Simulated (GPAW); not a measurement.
Consider TiSe2 (P-3m1).

```xyz
3
Lattice="3.5360 0.0000 0.0000 -1.7680 3.0623 0.0000 0.0000 0.0000 6.0040" Properties=species:S:1:pos:R:3 pbc="T T T"
Se    1.7680    1.0208    4.4718
Se    0.0000    2.0415    1.5322
Ti    0.0000    0.0000    0.0000
```

Absorber: atom 3, with 6 Se at 2.55 Å (octahedral, site symmetry -3m). Method: GPAW, PBE, excited-electron core hole (neutral cell), 12-atom cell with 7.0 Å between holes, 3×3×3 k points, dipole transitions, Gaussian full width 0.94 eV up to 4 eV, rising linearly to 3.5 eV at 25 eV.

Q: Where do the maxima of the Ti K edge fall?

Main maxima up to 30 eV above the zero (height): 1.3 eV (0.28), 9.3 eV (2.40), 14.6 eV (1.27) and 21.4 eV (1.27). A K edge sees empty p states. The first eV above the zero hold little dipole weight, as the lowest empty bands are of d character; the main edge, of 4p character, rises through 0.6 near 6 eV above the zero. The total-energy difference is 4983.99 eV. One term is added: -22.82 eV, since the hole is spin-paired here and a spin-polarised one costs that much less in the free atom (computed apart). The photon energy is then 4961.17 eV. The tabulated edge of the element is 4966 eV. The functional leaves an error of a few eV in such absolute values.

The Ti K spectrum (energy from the lowest empty level; intensity scaled to a mean of 1 over the first 20 eV; polarised curves are means over the symmetry-equivalent atoms):

| E (eV) | isotropic | ε ⊥ c | ε ∥ c |
| --- | --- | --- | --- |
| -2.0 | 0.00 | 0.00 | 0.00 |
| -1.5 | 0.00 | 0.00 | 0.00 |
| -1.0 | 0.00 | 0.00 | 0.00 |
| -0.5 | 0.02 | 0.03 | 0.01 |
| 0.0 | 0.10 | 0.12 | 0.04 |
| 0.5 | 0.15 | 0.21 | 0.04 |
| 1.0 | 0.24 | 0.34 | 0.04 |
| 1.5 | 0.26 | 0.36 | 0.07 |
| 2.0 | 0.14 | 0.17 | 0.09 |
| 2.5 | 0.08 | 0.10 | 0.06 |
| 3.0 | 0.09 | 0.12 | 0.03 |
| 3.5 | 0.06 | 0.08 | 0.02 |
| 4.0 | 0.02 | 0.02 | 0.01 |
| 4.5 | 0.04 | 0.05 | 0.02 |
| 5.0 | 0.16 | 0.18 | 0.12 |
| 5.5 | 0.44 | 0.49 | 0.35 |
| 6.0 | 0.78 | 0.84 | 0.64 |
| 6.5 | 1.04 | 1.05 | 1.03 |
| 7.0 | 1.37 | 1.34 | 1.42 |
| 7.5 | 1.61 | 1.64 | 1.55 |
| 8.0 | 1.71 | 1.76 | 1.61 |
| 8.5 | 1.97 | 2.01 | 1.91 |
| 9.0 | 2.32 | 2.36 | 2.22 |
| 9.5 | 2.39 | 2.49 | 2.19 |
| 10.0 | 2.13 | 2.31 | 1.77 |
| 10.5 | 1.70 | 1.90 | 1.30 |
| 11.0 | 1.26 | 1.36 | 1.07 |
| 11.5 | 0.97 | 0.92 | 1.08 |
| 12.0 | 0.84 | 0.69 | 1.15 |
| 12.5 | 0.86 | 0.67 | 1.23 |
| 13.0 | 0.99 | 0.81 | 1.34 |
| 13.5 | 1.14 | 0.99 | 1.43 |
| 14.0 | 1.24 | 1.13 | 1.46 |
| 14.5 | 1.27 | 1.19 | 1.42 |
| 15.0 | 1.26 | 1.20 | 1.37 |
| 15.5 | 1.24 | 1.20 | 1.33 |
| 16.0 | 1.22 | 1.19 | 1.30 |
| 16.5 | 1.20 | 1.18 | 1.25 |
| 17.0 | 1.20 | 1.18 | 1.22 |
| 17.5 | 1.19 | 1.19 | 1.19 |
| 18.0 | 1.19 | 1.20 | 1.16 |
| 18.5 | 1.17 | 1.20 | 1.12 |
| 19.0 | 1.16 | 1.20 | 1.09 |
| 19.5 | 1.17 | 1.20 | 1.10 |
| 20.0 | 1.19 | 1.22 | 1.14 |
| 20.5 | 1.23 | 1.24 | 1.21 |
| 21.0 | 1.26 | 1.25 | 1.27 |
| 21.5 | 1.27 | 1.25 | 1.29 |
| 22.0 | 1.24 | 1.23 | 1.27 |
| 22.5 | 1.19 | 1.19 | 1.20 |
| 23.0 | 1.13 | 1.15 | 1.11 |
| 23.5 | 1.08 | 1.11 | 1.02 |
| 24.0 | 1.05 | 1.10 | 0.95 |
| 24.5 | 1.04 | 1.10 | 0.91 |
| 25.0 | 1.04 | 1.12 | 0.90 |
| 25.5 | 1.06 | 1.13 | 0.92 |
| 26.0 | 1.07 | 1.13 | 0.96 |
| 26.5 | 1.07 | 1.11 | 1.00 |
| 27.0 | 1.06 | 1.07 | 1.04 |
| 27.5 | 1.04 | 1.03 | 1.05 |
| 28.0 | 1.01 | 0.99 | 1.04 |
| 28.5 | 0.98 | 0.97 | 1.01 |
| 29.0 | 0.97 | 0.97 | 0.97 |
| 29.5 | 0.97 | 0.98 | 0.94 |
| 30.0 | 0.97 | 0.99 | 0.93 |
| 30.5 | 0.98 | 1.00 | 0.93 |
| 31.0 | 0.98 | 0.99 | 0.95 |
| 31.5 | 0.97 | 0.96 | 0.99 |
| 32.0 | 0.94 | 0.90 | 1.02 |

The unit cell's mesh shows no gap over 0.35 eV. That is right for a metallic compound; for a small-gap or correlated insulator it would be the fault of the functional or of the assumed magnetic order, and the hole would be screened too well. Quadrupole 1s→3d transitions, which feed the pre-edge, are not in the dipole spectrum. The mesh is coarse (0.38 Å⁻¹ between points), so small maxima may be mesh ripples. Lifetime broadening is put in by hand, and intensities beyond about 20 eV depend on it and on the partial waves. The structure is a published determination, not relaxed.

Run times and hardware (GPAW, PBE, TiSe2, cutoff 430 eV), all on 4 MPI ranks of Arm Neoverse V1, shared host:

| run | atoms | k-mesh | spectrum's k-mesh | empty bands | core hole | wall time |
| --- | --- | --- | --- | --- | --- | --- |
| SCF | 3 | 8×8×4 | – | – | – | 10 s |
| core-level spectrum | 12 | 3×3×3 | 3×3×3 | 177 | XCH | 4.2 min |

[Banner, clock and machine lines of the logs are left out without a mark of their own.]

[Logs are printed without paths, hosts, clocks, repeated set-up lines and the standing remarks that a program may print on its own settings, such as how far it seeks lower states.]

[Hosts, paths, dates, database ids (printed as entryN), source tags and the programs' standing remarks are cut or masked in the printed files.]

[Lists of maxima count a maximum above −3 eV only where it reaches 4 % of the highest in the window and stands out from its surroundings by 2 % of it (1.5 % where it reaches 55 %); shoulders and weaker maxima are passed over, and of the rest the first, up to two pre-edge ones and the few strongest are named.]
